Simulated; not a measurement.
# Be2C (Fm-3m): phonons and vibrational spectra, part 2 of 2

Aim: the vibrations of Be2C (Fm-3m), their spectra, and whether the structure is stable.

DFT PBE, scalar-relativistic, plane waves, PAW; PAW set soft_1.

So far. Step 3 (Relaxing to small forces for the phonons): The forces vanish by symmetry and the pressure is -0.004 GPa, within the tolerances set. The cell now holds 6.75 Å³/atom. Step 4 (Linear response at the zone centre): Before it was imposed, the acoustic sum rule was missed by 2.7e-5 eV/Å² and the charge sum rule by 8.1e-4 e. Small misses are needed for a sound result but don't prove that mesh and cutoff are converged. The relaxed cell has a = 4.328 Å (conventional setting).

The database entry behind the starting cell differs from later determinations by our own check (0.1 to 0.3 % short, probably kX units), so it need not match the best structure at ambient conditions.

### Step 5. The dispersion

Stability and thermal properties need the whole zone. Linear response on a 4×4×4 q mesh gives force constants as far as a supercell of that size would, and the tensors from the zone-centre run are typed in so that the long-range dipole term is interpolated apart.

File input.yaml:

```yaml
crystal:
  lattice:
    - [0.0, 2.1638806604, 2.1638806604]
    - [2.1638806604, 0.0, 2.1638806604]
    - [2.1638806604, 2.1638806604, 0.0]
  atoms:
    - { symbol: Be, position: [0.25, 0.25, 0.25] }
    - { symbol: Be, position: [0.75, 0.75, 0.75] }
    - { symbol: C, position: [0.0, 0.0, 0.0] }
kpoints:
  mp_grid: { grid: [12, 12, 12] }
hamiltonian:
  xc: pbe
  pseudopotentials: { kind: paw, paw: { folder: soft_1 } }
scf:
  occupations: { method: fixed }
output:
  eigenvalues: true
phonons:
  method: dfpt
  qmesh: [4, 4, 4]
  temperatures: { t_max: 1000, t_step: 50 }
  qpath:
    path:
      - [[0.0, 0.0, 0.0], [0.5, 0.0, 0.5], [0.625, 0.25, 0.625]]
      - [[0.375, 0.375, 0.75], [0.0, 0.0, 0.0], [0.5, 0.5, 0.5], [0.5, 0.25, 0.75], [0.5, 0.0, 0.5]]
    npoints: 10
  non_analytic_term:
    high_frequency_dielectric_tensor: [[6.9736, 0.0, 0.0], [0.0, 6.9736, 0.0], [0.0, 0.0, 6.9736]]
    born_effective_charges:
      - { species: Be, tensor: [[1.54, 0.0, 0.0], [0.0, 1.54, 0.0], [0.0, 0.0, 1.54]] }
      - { species: Be, tensor: [[1.54, 0.0, 0.0], [0.0, 1.54, 0.0], [0.0, 0.0, 1.54]] }
      - { species: C, tensor: [[-3.08, 0.0, 0.0], [0.0, -3.08, 0.0], [0.0, 0.0, -3.08]] }
    source: "zone-centre run at this cell"
```

On the command line:

```bash
> dft run input.yaml --threads 4 --pin off --max-ram 10240MiB --backend cpu --events-out ev --progress --plain --runs-dir out
```

Numbers of over 12 decimals in the logs are rounded to 6 here.

The program printed:

```text
Warning: phonons: the dynamical matrix that this run interpolates holds no multipole term above the dipole-dipole one, and a site of this crystal is no centre of inversion, so its interpolated transverse optical and acoustic branches and sound speeds can stay off near Gamma, and the density of states and the thermodynamics with them. What a run solves at a wave vector of phonons.qpoints, Gamma apart, where the deck admits one, is free of this, and under fd what a larger phonons.supercell samples
[...]
Crystal: 3 atoms, lattice volume = 20.264 Å³
Basis set: ecut = 420 eV, 411 PW (Γ), exchange–correlation on 48×48×48 points (8 copies of the dense FFT grid, shifted against one another)
Bands: 8, of which v1, the nominal top of the filled ones, is band 4 counted from 1 (3 counted from 0)
Symmetry: 48 space group operations
k-points: 72 of 1728
[...]
SCF iter   1: F=—  HF=-437.897117 eV  |F-HF|=—  |Δ(HF+E_count)|=         —  Δρ=9.14e-2  dr2=2.27e0  ethr=3.10e-3  ⟨swp⟩=4.8  Hψ=3796  notcnv=0  defer=56
[...]
SCF iter   8: F=-437.176790 eV  HF=-437.176790 eV  |F-HF|=5.68e-14  |Δ(HF+E_count)|=  5.47e-11  Δρ=4.25e-8  dr2=2.95e-13  ethr=1.00e-12  ⟨swp⟩=5.7  Hψ=2430  notcnv=0
SCF 1 converged in 8 iterations: F = -437.176790 eV  dr2 = 2.95e-13
[...]
DFPT response loops at q = (0, 0, 0) (fractional): preconditioner auto → none (the input reference at scf.mixing.eps_inf says where Resta's filter doesn't serve); β = 0.50; Broyden in place of MSR1
[...]
SCF converged after 8 iterations
Free energy (F): -437.176790 eV
[...]
Internal energy: -437.176790 eV  (E = F + TS)
E sigma→0 (E₀):  -437.176790 eV
Fermi energy:    9.597105 eV
[...]
--- Band table (eV; the first three rows and the last of 72) ---
[...]
--- Phonons (Γ-DFPT): 2 representative perturbations + reference (Σ response iterations 7) ---
  ASR residual: 2.459e-5 → 0.000e0 eV/Å²; symmetrization residual: 3.864e-9 eV/Å²
  ASR residual per site (eV/Å²): 5.09e-6 5.09e-6 2.46e-5
  Γ frequencies (cm⁻¹): 0.00 0.00 0.00 634.81 634.81 634.81 695.89 695.89 695.89
--- Phonons (arbitrary-q DFPT): 8 irreducible q on the 4×4×4 mesh ---
  q = [0.0000, 0.0000, 0.0000] (star 1, of the zone-centre solve; hermiticity 7.23e-10, symmetrization 3.41e-15): -0.00 -0.00 0.00 634.81 634.81 634.81 695.89 695.89 695.89
  q = [0.0000, 0.0000, 0.2500] (star 8, 2 solved perturbations on 936 of 1728 k-point pairs; hermiticity 1.45e-8, symmetrization 6.84e-15): 295.93 295.93 431.90 641.64 641.64 658.41 658.41 696.14 912.77
[...]
q = [0.0000, 0.2500, 0.2500] (star 6, 4 solved perturbations in 1608 linear systems a pass and spin channel, the states on 510 of 1728 k-point pairs; hermiticity 5.37e-9, symmetrization 3.32e-15): 289.47 289.47 535.24 574.35 638.16 638.16 700.62 700.62 950.50
[...]
sum rule: each row above includes the acoustic sum rule's correction from the zone centre's row sums; it moved no ω² by more than (0.75 cm⁻¹)²
  mesh force constants: q→R imaginary residual 3.95e-18; ASR residual 2.459e-5 → 0.000e0 eV/Å²; symmetrization residual 2.132e-14 eV/Å²
  interpolated dispersion: 63 rows × 9 modes
  density of states and harmonic sums: on the 28×28×28 q-mesh, interpolated from the force constants of a 4×4×4 supercell (with the dipole–dipole term of supplied tensors)
  largest difference from the sums on the solved wave vectors: F 6.67e-3 eV, S 1.08e-5 and C_V 3.93e-6 eV/K
  zero-point energy: 0.341997 eV/cell   skipped modes (ω ≤ 0): 3   left out of the sums: 1.52e-5 of the cell's modes: C_V's classical limit lies that fraction below 3 k_B per atom; for a crystal, a wire or a layer, F and S can be off by more, and a phonons.interpolated_qmesh denser along its periods is the remedy for the sampling
```

Elapsed: 47 s, on 4 threads of Arm Neoverse V2, shared host; peak memory 1.1 GiB.

This step gave:

* sum-rule residual before enforcement: 2.46e-5 eV/Å²
* lowest frequency on the path: 0 cm⁻¹
* highest frequency on the path or at a solved wavevector: 961 cm⁻¹
* mean frequency: 613 cm⁻¹
* Debye temperature (second moment): 1177 K
* logarithmic mean frequency: 588.4 cm⁻¹
* lowest mode on the q mesh (acoustic modes at Γ apart): 289.5 cm⁻¹
* zero-point energy per atom: 114 meV
* heat capacity at 300 K: 12.91 J/(mol atoms K)
* vibrational entropy at 300 K: 6.623 J/(mol atoms K)

Frequencies (cm⁻¹) solved at each irreducible wavevector; negative means imaginary. Frequencies by wavevector, by row:

```csv
q in reciprocal lattice units,star,mode 1,mode 2,mode 3,mode 4,mode 5,mode 6,mode 7,mode 8,mode 9
0 0 0,1,0,0,0,634.8,634.8,634.8,695.9,695.9,695.9
0 0 0.25,8,295.9,295.9,431.9,641.6,641.6,658.4,658.4,696.1,912.8
0 0 -0.5,4,419.3,419.3,601.1,601.1,622,662.4,662.4,790.2,797.2
0 0.25 0.25,6,289.5,289.5,535.2,574.4,638.2,638.2,700.6,700.6,950.5
0 0.25 -0.5,24,408.6,447.9,486.2,598.9,650,701.9,710.1,729.1,884.6
0 0.25 -0.25,12,371.3,477.3,536.7,591.5,606.6,679.3,686,737.4,872.9
0 -0.5 -0.5,3,398.9,398.9,416.4,605,605,723,723,772,956.3
0.25 -0.5 -0.25,6,381.8,438.4,575.4,575.4,647.8,720.3,720.3,800.5,823.6
```

Interpolated from a 4×4×4 q mesh, with the LO-TO term (at Γ the limit along the path; where Γ stands inside the path, tables give the limit on arrival). The phonon branches at the labelled points (cm⁻¹):

```csv
point,branch 1,branch 2,branch 3,branch 4,branch 5,branch 6,branch 7,branch 8,branch 9
Γ,0,0,0,635,635,696,696,696,928
halfway,290,290,535,574,638,638,701,701,950
X,399,399,416,605,605,723,723,772,956
halfway,403,412,434,597,638,717,720,767,933
U,403,444,483,575,693,711,713,751,881
jump to K,403,444,483,575,693,711,713,751,881
halfway,315,390,495,590,642,666,671,714,900
Γ,0,0,0,635,635,696,696,696,928
halfway,296,296,432,642,642,658,658,696,913
L,419,419,601,601,622,662,662,790,797
halfway,431,446,539,598,641,647,735,775,828
W,382,438,575,575,648,720,720,800,824
halfway,388,430,459,628,628,698,740,761,911
X,399,399,416,605,605,723,723,772,956
```

The phonon branches as a text plot (rows in cm⁻¹):

```
    941 |***************            *******                   ***
    901 |               ***    *****       ****              *
    861 |                  ****                *            *
    821 |                                       *  *********
    781 |           *****                        ***********  ***
    741 |         ** **  *******               **     **** ******
    701 |************  ******** ***************     **   *******
    661 |  **    *      *  **  ******     ******************
    621 |***************     *** **********  ******  *      *****
    581 |      *       ****  ** *              *  **********
    541 |      **          *****              *     *****  *
    501 |        *        ***** *            *              **
    460 |    **   **    ****   *                    *****
    420 |           ********     *          *   *****************
    380 |         *****     *** *             **         ********
    340 |   *   **             * ***       * *
    300 |      *                *           *
    260 |    **                  ***      **
    220 |  *                      ***
    180 |   *                       *    **
    140 |  *                        *    *
    100 | *                          *  *
     60 | *                          *  *
     20 |*                            **
         Γ           X  U|K            Γ         L        W     X
```

The phonon density of states has structure finer than the step of the table below, so its rows give means over 25 cm⁻¹, whole bins alone (the curve runs from 5 to 965 cm⁻¹). Peaks (cm⁻¹: height): 395.0: 0.0226, 445.0: 0.0203, 535.0: 0.0149, 635.0: 0.0449, 705.0: 0.0375, 925.0: 0.00977.

Tetrahedra on a 28×28×28 mesh, mean over bins of 10 cm-1. Interpolated from a 4×4×4 q mesh. The phonon density of states by wavenumber; means over each step:

```csv
wavenumber (cm⁻¹),phonon density of states (1/cm⁻¹/cell)
25,8.0e-6
50,4.4e-5
75,1.0e-4
100,2.0e-4
125,3.1e-4
150,4.7e-4
175,6.7e-4
200,9.3e-4
225,0.00125
250,0.00168
275,0.00226
300,0.00306
325,0.00421
350,0.00598
375,0.0109
400,0.0183
425,0.0149
450,0.0168
475,0.00922
500,0.00713
525,0.0109
550,0.00983
575,0.0124
600,0.0180
625,0.0278
650,0.0328
675,0.0302
700,0.0329
725,0.0227
750,0.0151
775,0.00804
800,0.00108
825,0.00384
850,0.00862
875,0.00761
900,0.00829
925,0.00822
950,0.00294
```

The partial phonon density of states has structure finer than the step of the table below, so its rows give means over 50 cm⁻¹, whole bins alone (the curve runs from -10 to 1000 cm⁻¹). Peaks (cm⁻¹: height): Be 396.5: 0.0181, 440.9: 0.0153, 536.2: 0.0100, 637.8: 0.0175, 701.3: 0.0253, 847.4: 0.00685; C 637.8: 0.0212, 917.3: 0.00387.

Phonopy on the run's constants, 21x21x21 mesh, Gaussian sigma 7.2 cm-1. Interpolated from a 4×4×4 q mesh. Partial phonon density of states against wavenumber; means over each step; values in 1/cm⁻¹/cell:

```csv
wavenumber (cm⁻¹),Be,C
50,3.4e-5,2.3e-5
100,1.3e-4,8.5e-5
150,3.0e-4,1.8e-4
200,6.0e-4,3.5e-4
250,0.00113,6.0e-4
300,0.00213,9.5e-4
350,0.00478,0.00149
400,0.0137,0.00225
450,0.0124,0.00247
500,0.00675,0.00127
550,0.00838,0.00223
600,0.0109,0.00699
650,0.0158,0.0169
700,0.0199,0.0100
750,0.00810,0.00719
800,0.00184,8.7e-4
850,0.00559,0.00188
900,0.00519,0.00310
950,0.00227,0.00113
```

Harmonic thermodynamic functions per atom, from the density of states. Interpolated from a 4×4×4 q mesh. Thermodynamic functions, by row:

```csv
T (K),F_vib (meV/atom),S (J/mol-atom/K),C_V (J/mol-atom/K)
0,114,0,0
50,114,0.021,0.072
100,113.9,0.273,1.022
200,112.7,2.612,6.943
300,108,6.623,12.91
400,98.85,10.92,16.82
500,85.41,14.95,19.22
600,67.99,18.6,20.75
700,46.99,21.88,21.75
800,22.76,24.83,22.44
900,-4.39,27.5,22.94
1000,-34.17,29.94,23.3
```

Harmonic mean-square displacement, third of the trace. Interpolated from a 4×4×4 q mesh. Mean square displacements, by row:

```csv
T (K),Be1 U_eq (Å²),Be2 U_eq (Å²),C3 U_eq (Å²)
0,0.00345,0.00345,0.00237
100,0.0035,0.0035,0.00241
300,0.00439,0.00439,0.00295
600,0.00686,0.00686,0.00449
```

Symmetry leaves 8 wavevectors to solve. The lowest mode among them, the acoustic zeros apart, lies at q = (0, 0.25, 0.25) and is real, 289 cm⁻¹.

### Step 6. Finite displacements in a supercell

Finite displacements in a 2×2×2 supercell give force constants from forces alone. They are exact at the wavevectors that the supercell holds, where they check the linear-response result.

Changes to input.yaml since step 5:

```diff
@@ -19,4 +19,4 @@
 phonons:
-  method: dfpt
-  qmesh: [4, 4, 4]
+  method: fd
+  supercell: [2, 2, 2]
   temperatures: { t_max: 1000, t_step: 50 }
```

The program printed:

```text
[...]
Crystal: 24 atoms, lattice volume = 162.114 Å³
Basis set: ecut = 420 eV, 3143 PW (Γ), exchange–correlation on 90×90×90 points (8 copies of the dense FFT grid, shifted against one another)
Bands: 56, of which v1, the nominal top of the filled ones, is band 32 counted from 1 (31 counted from 0)
Symmetry: 384 space group operations
k-points: 16 of 216
[...]
SCF iter   1: F=—  HF=-3497.414319 eV  |F-HF|=—  |Δ(HF+E_count)|=         —  Δρ=3.87e-8  dr2=1.21e-12  ethr=1.00e-12  ⟨swp⟩=3.0  Hψ=2105  notcnv=0
[...]
SCF iter   2: F=-3497.414319 eV  HF=-3497.414319 eV  |F-HF|=9.09e-13  |Δ(HF+E_count)|=  9.09e-13  Δρ=2.25e-8  dr2=4.64e-13  ethr=1.00e-12  ⟨swp⟩=2.0  Hψ=1472  notcnv=0
SCF 1 converged in 2 iterations: F = -3497.414319 eV  dr2 = 4.64e-13
[...]
Symmetry: 8 space group operations
k-points: 30 of 216 (time reversal used)
[...]
SCF iter   7: F=-3497.414263 eV  HF=-3497.414263 eV  |F-HF|=4.55e-13  |Δ(HF+E_count)|=  1.09e-11  Δρ=1.49e-8  dr2=4.45e-13  ethr=1.00e-12  ⟨swp⟩=5.0  Hψ=4970  notcnv=0
SCF 2 converged in 7 iterations: F = -3497.414263 eV  dr2 = 4.45e-13
[...]
Symmetry: 6 space group operations
k-points: 32 of 216 (time reversal used)
[...]
SCF iter   7: F=-3497.414278 eV  HF=-3497.414278 eV  |F-HF|=0.00e0  |Δ(HF+E_count)|=  1.82e-12  Δρ=2.66e-8  dr2=1.35e-12  ethr=1.00e-12  ⟨swp⟩=5.0  Hψ=5341  notcnv=0
SCF 3 converged in 7 iterations: F = -3497.414278 eV  dr2 = 1.35e-12
[...]
SCF iter   5: F=-3497.414278 eV  HF=-3497.414278 eV  |F-HF|=0.00e0  |Δ(HF+E_count)|=  6.37e-12  Δρ=1.71e-8  dr2=4.61e-13  ethr=1.00e-12  ⟨swp⟩=4.2  Hψ=6141  notcnv=0
SCF 4 converged in 5 iterations: F = -3497.414278 eV  dr2 = 4.61e-13
SCF converged after 2 iterations
Free energy (F): -3497.414319 eV
[...]
Internal energy: -3497.414319 eV  (E = F + TS)
E sigma→0 (E₀):  -3497.414319 eV
Fermi energy:    9.597105 eV
[...]
--- Band table (eV; the first three rows and the last of 16) ---
  k-point 0: bands = [... 28 lower, 7.7668, 9.5971, 9.5971, 9.5971, 10.7695, 10.7695, 10.7695, 13.7405, ... 20 higher]
  k-point 1: bands = [... 28 lower, 7.8415, 8.6201, 9.3775, 9.3775, 11.2738, 11.2738, 11.2738, 14.0616, ... 20 higher]
  k-point 2: bands = [... 28 lower, 8.0654, 8.0654, 8.9066, 8.9066, 12.3388, 12.3388, 12.3388, 14.0638, ... 20 higher]
  k-point 15: bands = [... 28 lower, 7.3831, 7.3831, 7.7933, 7.7933, 14.3581, 14.3581, 14.6568, 14.6568, ... 20 higher]
--- Phonons: 3 displaced members + reference (amplitude 0.0025 Å, Σ member SCF iterations 19) ---
  symmetry images taken by strict's conditions (phonons.symmetry_images: auto; settled by no image being taken that strict refuses)
  ASR residual: 2.201e-4 → 0.000e0 eV/Å²; symmetrization residual: 4.082e-5 eV/Å²
  largest component of a force at the reference: 7.2e-17 eV/Å
  ASR residual per site (eV/Å²): 3.02e-5 3.02e-5 2.20e-4
  Γ frequencies (cm⁻¹): 0.00 0.00 0.00 634.81 634.81 634.81 695.89 695.89 695.89
[...]
```

The job ended after 13 s (4 threads; peak memory 0.77 GiB; 52 s of CPU time).

This step gave:

| Property | Result |
| --- | --- |
| atoms in the supercell | 24 |
| sum-rule residual before enforcement | 2.20e-4 eV/Å² |
| highest frequency on the path or at a solved wavevector | 956.3 cm⁻¹ |

Interpolated from a 2×2×2 supercell, rough between the solved points, with the LO-TO term (at Γ the limit along the path; where Γ stands inside the path, tables give the limit on arrival). Phonon branches along the path, in cm⁻¹:

```csv
point,branch 1,branch 2,branch 3,branch 4,branch 5,branch 6,branch 7,branch 8,branch 9
Γ,0,0,0,635,635,696,696,696,928
halfway,299,299,552,576,594,594,723,723,937
X,399,399,416,605,605,723,723,772,956
halfway,400,408,440,596,626,722,726,759,940
U,400,437,497,570,672,717,727,734,898
jump to K,400,437,497,570,672,717,727,734,898
halfway,316,372,535,582,597,672,696,718,886
Γ,0,0,0,635,635,696,696,696,928
halfway,294,294,456,625,625,675,675,694,898
L,419,419,601,601,622,662,662,790,797
halfway,428,460,506,581,645,669,737,778,828
W,372,445,574,574,621,697,697,827,858
halfway,381,435,460,614,617,697,748,757,925
X,399,399,416,605,605,723,723,772,956
```

The phonon branches as a text plot (rows in cm⁻¹):

```
    936 |****************           *******                   ***
    897 |                **     ****       ***              **
    857 |                  *****              **       *****
    817 |                                       ******* ****
    777 |           ****    *                   ********    ** **
    737 |    *************** ****              *     ****   *****
    697 |****    *        *********************    **    ******
    657 |  **           ***  ** *****       *************
    618 |****** * ******       * *****************      *********
    578 |      ***     **** ******            *   **********
    538 |      **          * ** *            *     **  **  *
    498 |        *       ** *                        **     **
    458 |    **   **   **  * **  *          *       ***********
    418 |           *******    *                ********      ***
    379 |        ****      **** *          *  **        *********
    339 |   *   *              *  **         *
    299 |      *                **        * *
    259 |  * **                  *  *      *
    219 |                         **
    179 |   *                       *    **
    139 | **                        **   *
    100 |                            *  *
     60 | *                          *  *
     20 |*                            **
         Γ           X  U|K            Γ         L        W     X
```

Tetrahedra on a 26×26×26 mesh, mean over bins of 10 cm-1. Interpolated from a 2×2×2 supercell, rough between the solved points. The phonon density of states by wavenumber; read off at these points:

wavenumber (cm⁻¹), phonon density of states (1/cm⁻¹/cell) and a bar:
```
        5     0.0000 
       35     0.0000 
       55     0.0001 
       85     0.0001 
      105     0.0002 
      135     0.0004 
      155     0.0005 
      185     0.0008 #
      215     0.0011 #
      235     0.0014 #
      265     0.0019 ##
      285     0.0024 ##
      315     0.0033 ###
      335     0.0043 ####
      365     0.0069 ######
      395     0.0215 ##################
      415     0.0135 ###########
      445     0.0164 #############
      455     0.0175 ##############
      465     0.0135 ###########
      495     0.0077 ######
      515     0.0116 ##########
      545     0.0103 ########
      565     0.0090 #######
      595     0.0350 #############################
      625     0.0194 ################
      645     0.0181 ###############
      675     0.0306 #########################
      695     0.0310 #########################
      705     0.0366 ##############################
      725     0.0313 ##########################
      745     0.0146 ############
      775     0.0082 #######
      805     0.0032 ###
      825     0.0038 ###
      855     0.0098 ########
      875     0.0084 #######
      905     0.0086 #######
      925     0.0085 #######
      955     0.0007 #
```

At Γ the two methods differ by at most 0.0 cm⁻¹.

### Step 7. Outcome

| Item | Value |
| --- | --- |
| space group after relaxation (within 0.01 Å) | Fm-3m |
| volume per atom | 6.75 Å³ |
| gap on the k-mesh | 1.17 eV |
| highest optical mode at the zone centre (no LO-TO term) | 696 cm⁻¹ |
| top of the zone-centre spectrum with the field | 928 cm⁻¹ |
| lowest optical zone-centre mode | 635 cm⁻¹ |
| mean high-frequency dielectric constant | 6.97 |
| mean static dielectric constant | 14.9 |
| largest Born charge (third of the trace) | -3.08 e |
| lowest mode on the q mesh (acoustic modes at Γ apart) | 289 cm⁻¹ |
| highest frequency on the path or at a solved wavevector | 961 cm⁻¹ |
| zero-point energy per atom | 114 meV |
| heat capacity at 300 K | 12.9 J/(mol atoms K) |
| vibrational entropy at 300 K | 6.62 J/(mol atoms K) |
| Debye temperature (second moment) | 1177 K |
| imaginary modes on the 4×4×4 q mesh | none |

What this shows: The structure is a minimum as far as tested: no mode is imaginary at the 8 irreducible wavevectors of the 4×4×4 mesh, and the softest away from the acoustic zeros lies at 289 cm⁻¹. Without the field, the optical modes at Γ span 635 to 696 cm⁻¹. The highest mode in this list at Γ, 695.9 cm⁻¹, is mostly motion of Be (100 % of the kinetic energy). With the macroscopic field of the longitudinal modes the top of the zone-centre spectrum lies at 928 cm⁻¹, against 696 cm⁻¹ without it. Lattice motion raises the mean dielectric constant from 6.974 to 14.90. The strongest infrared line is at 635 cm⁻¹. Finite displacements and linear response differ by 0.0 cm⁻¹ in the highest zone-centre mode. The program warns that the interpolation holds no quadrupole term, so branches close to Γ can be off in this crystal. These are harmonic frequencies at zero temperature: anharmonic shifts, linewidths and thermal expansion are left out.

[Logs are printed without paths, hosts, clocks, repeated set-up lines and the standing remarks that a program may print on its own settings, such as how far it seeks lower states.]

[Hosts, paths, dates, database ids (printed as entryN), source tags and the programs' standing remarks are cut or masked in the printed files.]
